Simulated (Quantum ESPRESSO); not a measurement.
# Collinear magnetic orders of FeAgO2 with Quantum ESPRESSO, part 2 of 2

Aim: find out which collinear order of FeAgO2 costs least.

Quantum ESPRESSO 7.5; PBEsol with U = 4.5 eV on Fe d (ortho-atomic projectors); plane waves with GBRV 1.5 PBEsol potentials, no spin-orbit coupling.

So far, absolute magnetization (μB): step 2 (run 1, typed as ferro ++) 10.0.

The database entry behind the starting cell has ideal inner coordinates that were not refined, so it need not match the best structure at ambient conditions.

## 3. Run 2 (antiferro +−)

pw.in reads:

```
&CONTROL
  calculation = 'scf'
  prefix = 'pwscf'
  outdir = './tmp'
  pseudo_dir = './pseudo'
  disk_io = 'nowf'
/
&SYSTEM
  ibrav = 0
  nat = 8
  ntyp = 4
  ecutwfc = 40
  ecutrho = 280
  nbnd = 60
  occupations = 'smearing'
  smearing = 'fd'
  degauss = 0.00367493
  nspin = 2
  starting_magnetization(1) = 0.25
  starting_magnetization(2) = -0.25
  starting_magnetization(3) = 0
  starting_magnetization(4) = 0
/
&ELECTRONS
  conv_thr = 1.6d-08
  electron_maxstep = 150
  mixing_beta = 0.3
/
ATOMIC_SPECIES
Fe1    55.8450 fe_pbesol_v1.5.uspp.F.UPF
Fe2    55.8450 fe_pbesol_v1.5.uspp.F.UPF
Ag    107.8682 ag_pbesol_v1.4.uspp.F.UPF
O      15.9990 o_pbesol_v1.2.uspp.F.UPF
CELL_PARAMETERS angstrom
   3.0390000000    0.0000000000    0.0000000000
  -1.5195000000    2.6318512021    0.0000000000
   0.0000000000    0.0000000000   12.3950000000
ATOMIC_POSITIONS crystal
Fe1     0.0000000000    0.0000000000    0.0000000000
Fe2     0.0000000000    0.0000000000    0.5000000000
Ag      0.3333333333    0.6666666667    0.2500000000
Ag      0.6666666667    0.3333333333    0.7500000000
O       0.3333333333    0.6666666667    0.0833000000
O       0.6666666667    0.3333333333    0.5833000000
O       0.3333333333    0.6666666667    0.4167000000
O       0.6666666667    0.3333333333    0.9167000000
K_POINTS automatic
8 8 2 0 0 0
HUBBARD {ortho-atomic}
U Fe1-3d 4.5000
U Fe2-3d 4.5000
```

Command:

```console
OMP_NUM_THREADS=1 mpirun -n 4 pw.x -nk 4 -in pw.in > pw.out
```

The log of the run:

```text
[banner, memory and clock lines left out]
Program PWSCF v.7.5 starts

     Message from routine setup:
     using ibrav=0 with symmetry is DISCOURAGED, use correct ibrav instead

     bravais-lattice index     =            0
     lattice parameter (alat)  =       5.7429  a.u.
     unit-cell volume          =     669.0139 (a.u.)^3
     number of atoms/cell      =            8
     number of atomic types    =            4
     number of electrons       =        94.00
     number of Kohn-Sham states=           60
     kinetic-energy cutoff     =      40.0000  Ry
     charge density cutoff     =     280.0000  Ry
     scf convergence threshold =      1.6E-08
     mixing beta               =       0.3000
     number of iterations used =            8  plain     mixing
     Exchange-correlation= SLA  PW   PSX  PSC
                           (   1   4  10   8   0   0   0)
     Hubbard projectors: ortho-atomic
     Hubbard parameters of DFT+U (Dudarev formulation) in eV:
     U(Fe1-3d) =  4.5000
     U(Fe2-3d) =  4.5000

     Internal variables: lda_plus_u =T, lda_plus_u_kind = 0

     Internal variables: orbital_resolved =F, hub_pot_fix =F, apply_U = F

     celldm(1)=   5.742878  celldm(2)=   0.000000  celldm(3)=   0.000000
     celldm(4)=   0.000000  celldm(5)=   0.000000  celldm(6)=   0.000000

     crystal axes: (cart. coord. in units of alat)
               a(1) = (   1.000000   0.000000   0.000000 )
               a(2) = (  -0.500000   0.866025   0.000000 )
               a(3) = (   0.000000   0.000000   4.078644 )

     reciprocal axes: (cart. coord. in units 2 pi/alat)
               b(1) = (  1.000000  0.577350 -0.000000 )
               b(2) = (  0.000000  1.154701  0.000000 )
               b(3) = (  0.000000 -0.000000  0.245180 )

     PseudoPot. # 1 for Fe read from file:
     fe_pbesol_v1.5.uspp.F.UPF
     Pseudo is Ultrasoft + core correction, Zval = 16.0

     PseudoPot. # 2 for Fe read from file:
     fe_pbesol_v1.5.uspp.F.UPF
     Pseudo is Ultrasoft + core correction, Zval = 16.0

     PseudoPot. # 3 for Ag read from file:
     ag_pbesol_v1.4.uspp.F.UPF
     Pseudo is Ultrasoft + core correction, Zval = 19.0

     PseudoPot. # 4 for O  read from file:
     o_pbesol_v1.2.uspp.F.UPF
     Pseudo is Ultrasoft + core correction, Zval =  6.0

     atomic species   valence    mass     pseudopotential
     Fe1              16.00    55.84500     Fe( 1.00)
     Fe2              16.00    55.84500     Fe( 1.00)
     Ag               19.00   107.86820     Ag( 1.00)
     O                 6.00    15.99900     O ( 1.00)

     Starting magnetic structure
     atomic species   magnetization
     Fe1             0.250
     Fe2            -0.250
     Ag              0.000
     O               0.000

     12 Sym. Ops., with inversion, found

   Cartesian axes

     site n.     atom                  positions (alat units)
         1        Fe1    tau(   1) = (   0.0000000   0.0000000   0.0000000  )
         2        Fe2    tau(   2) = (   0.0000000   0.0000000   2.0393221  )
         3        Ag     tau(   3) = (  -0.0000000   0.5773503   1.0196611  )
         4        Ag     tau(   4) = (   0.5000000   0.2886751   3.0589832  )
         5        O      tau(   5) = (  -0.0000000   0.5773503   0.3397511  )
         6        O      tau(   6) = (   0.5000000   0.2886751   2.3790732  )
         7        O      tau(   7) = (  -0.0000000   0.5773503   1.6995711  )
         8        O      tau(   8) = (   0.5000000   0.2886751   3.7388932  )

     number of k points=    20  Fermi-Dirac smearing, width (Ry)=  0.0037
                       cart. coord. in units 2pi/alat
        k(    1) = (   0.0000000   0.0000000   0.0000000), wk =   0.0078125
        k(    2) = (   0.0000000   0.0000000  -0.1225898), wk =   0.0078125
        k(    3) = (   0.0000000   0.1443376   0.0000000), wk =   0.0468750
        k(    4) = (   0.0000000   0.1443376  -0.1225898), wk =   0.0468750
        k(    5) = (   0.0000000   0.2886751   0.0000000), wk =   0.0468750
        [... 15 further k-points ...]

     Dense  grid:    53045 G-vectors     FFT dimensions: (  32,  32, 125)

     Smooth grid:    22877 G-vectors     FFT dimensions: (  24,  24,  96)

     Check: negative core charge=   -0.000025
     Generating pointlists ...
     new r_m :   0.2763 (alat units)  1.5869 (a.u.) for type    1
     new r_m :   0.2763 (alat units)  1.5869 (a.u.) for type    2
     new r_m :   0.2805 (alat units)  1.6107 (a.u.) for type    3
     new r_m :   0.2763 (alat units)  1.5869 (a.u.) for type    4

     Initial potential from superposition of free atoms

     starting charge      90.9999, renormalised to      94.0000

     STARTING HUBBARD OCCUPATIONS:

     =================== HUBBARD OCCUPATIONS ===================
     ------------------------ ATOM    1 ------------------------
     Tr[ns(  1)] (up, down, total) =   5.00000  0.00000  5.00000
     Atomic magnetic moment for atom   1 =   5.00000
     [... lines left out ...]
     ------------------------ ATOM    2 ------------------------
     Tr[ns(  2)] (up, down, total) =   0.00000  5.00000  5.00000
     Atomic magnetic moment for atom   2 =  -5.00000
     [... lines left out ...]
     Number of occupied Hubbard levels =   10.0000

     Atomic wfc used for Hubbard projectors are orthogonalized

     Starting wfcs are   68 randomized atomic wfcs

     Self-consistent Calculation

     iteration #  1     ecut=    40.00 Ry     beta= 0.30
     Davidson diagonalization with overlap
     ethr =  1.00E-02,  avg # of iterations =  2.3

     =================== HUBBARD OCCUPATIONS ===================
     ------------------------ ATOM    1 ------------------------
     Tr[ns(  1)] (up, down, total) =   4.96164  4.68582  9.64746
     Atomic magnetic moment for atom   1 =   0.27582
     [... lines left out ...]
     ------------------------ ATOM    2 ------------------------
     Tr[ns(  2)] (up, down, total) =   4.68586  4.96163  9.64749
     Atomic magnetic moment for atom   2 =  -0.27577
     [... lines left out ...]
     Number of occupied Hubbard levels =   19.2950

     total energy              =   -1186.55597118 Ry
     estimated scf accuracy    <      79.32254649 Ry

     total magnetization       =     0.00 Bohr mag/cell
     absolute magnetization    =     1.27 Bohr mag/cell

     iteration #  2     ecut=    40.00 Ry     beta= 0.30
     Davidson diagonalization with overlap
     ethr =  1.00E-02,  avg # of iterations =  4.3

     total energy              =   -1211.66286737 Ry
     estimated scf accuracy    <     187.42773870 Ry

     total magnetization       =     0.00 Bohr mag/cell
     absolute magnetization    =     0.29 Bohr mag/cell

     [... further iterations left out ...]

     iteration # 22     ecut=    40.00 Ry     beta= 0.30
     Davidson diagonalization with overlap
     ethr =  1.24E-10,  avg # of iterations =  1.6

     total energy              =   -1220.06744734 Ry
     estimated scf accuracy    <       0.00000003 Ry

     total magnetization       =    -0.00 Bohr mag/cell
     absolute magnetization    =     9.84 Bohr mag/cell

     iteration # 23     ecut=    40.00 Ry     beta= 0.30
     Davidson diagonalization with overlap
     ethr =  2.81E-11,  avg # of iterations =  1.5

     Magnetic moment per site  (integrated on atomic sphere of radius R)
     atom   1 (R=0.276)  charge= 13.0685  magn=  3.9924
     atom   2 (R=0.276)  charge= 13.0670  magn= -3.9919
     atom   3 (R=0.280)  charge= 15.3453  magn= -0.0000
     atom   4 (R=0.280)  charge= 15.3453  magn= -0.0000
     atom   5 (R=0.276)  charge=  5.5703  magn=  0.2689
     atom   6 (R=0.276)  charge=  5.5693  magn= -0.2690
     atom   7 (R=0.276)  charge=  5.5693  magn= -0.2690
     atom   8 (R=0.276)  charge=  5.5703  magn=  0.2689

     End of self-consistent calculation

     =================== HUBBARD OCCUPATIONS ===================
     ------------------------ ATOM    1 ------------------------
     Tr[ns(  1)] (up, down, total) =   4.97918  0.71084  5.69001
     Atomic magnetic moment for atom   1 =   4.26834
     [... lines left out ...]
     ------------------------ ATOM    2 ------------------------
     Tr[ns(  2)] (up, down, total) =   0.71086  4.97918  5.69004
     Atomic magnetic moment for atom   2 =  -4.26831
     [... lines left out ...]
     Number of occupied Hubbard levels =   11.3801

     [... lines left out ...]
     the Fermi energy is    12.1058 ev

!    total energy              =   -1220.06744735 Ry
     estimated scf accuracy    <          4.0E-09 Ry
     smearing contrib. (-TS)   =      -0.00000001 Ry
     internal energy E=F+TS    =   -1220.06744733 Ry

     The total energy is F=E-TS. E is the sum of the following terms:
     one-electron contribution =    -636.15254338 Ry
     hartree contribution      =     360.05462435 Ry
     xc contribution           =    -143.98434350 Ry
     ewald contribution        =    -800.17791989 Ry
     Hubbard energy            =       0.19273508 Ry

     total magnetization       =    -0.00 Bohr mag/cell
     absolute magnetization    =     9.84 Bohr mag/cell

     convergence has been achieved in  23 iterations
```

The job ended after 57 s (4 MPI ranks of AMD EPYC 7R13 (Zen 3), shared host; peak memory 0.75 GiB; 3.8 min of CPU time).

Spin moment in the atom's sphere by atom:

| atom | spin moment in the atom's sphere (μB) |
| --- | --- |
| Fe1 | 3.99 |
| Fe2 | -3.99 |
| Ag3 | 0.00 |
| Ag4 | 0.00 |
| O5 | 0.27 |
| O6 | -0.27 |
| O7 | -0.27 |
| O8 | 0.27 |

Read from the output:

- smearing term TS: 1.92e-7 eV
- magnetization: 0 μB
- absolute magnetization: 9.844 μB
- final state: antiferromagnetic

## 4. The states side by side

An order is kept where moments of 0.15 μB or more survive with the typed signs; meshes match where a doubled cell samples the same k points as the first cell.

Orders:

| start | final state | typed order kept | energy over the lowest (meV a seeded atom) | largest site moment (μB) | net moment (μB a cell of the first run) | mesh matched | CPU time (s) |
| --- | --- | --- | --- | --- | --- | --- | --- |
| ferro ++ | ferromagnetic | yes | 7.87 | 3.996 | 10 | yes | 201.2 |
| antiferro +- | antiferromagnetic | yes | 0 | 3.992 | 0 | yes | 227.3 |

## 5. Occupations of the corrected shells in the lowest state

Occupations of the Hubbard shells:

| block | type | shell | spin | electrons | occupation numbers |
| --- | --- | --- | --- | --- | --- |
| 1 | Fe1 | 3d | up | 4.979 | 0.994 0.994 0.996 0.997 0.997 |
| 1 | Fe1 | 3d | down | 0.7108 | 0.051 0.068 0.068 0.262 0.262 |
| 2 | Fe2 | 3d | up | 0.7109 | 0.051 0.068 0.068 0.262 0.262 |
| 2 | Fe2 | 3d | down | 4.979 | 0.994 0.994 0.996 0.997 0.997 |

## 6. Outcome

```
lowest state found      : antiferromagnetic (from antiferro +-)
largest site moment     : 3.99 μB
next state with moments : ferromagnetic, 7.87 meV a seeded atom higher
```

**Reading.** This is the lowest of 2 collinear or spinless starts, no proof of the ground state.

[Logs and program files are shortened in this print: banners, set-up blocks, solver, clock and traceback lines can be left out without a mark of their own.]

[Logs are printed without paths, hosts, clocks, repeated set-up lines and the standing remarks that a program may print on its own settings, such as how far it seeks lower states.]

[Hosts, paths, dates, database ids (printed as entryN), source tags and the programs' standing remarks are cut or masked in the printed files.]

[Where a cell is said to come from a database of computed structures, the database is the Materials Project.]
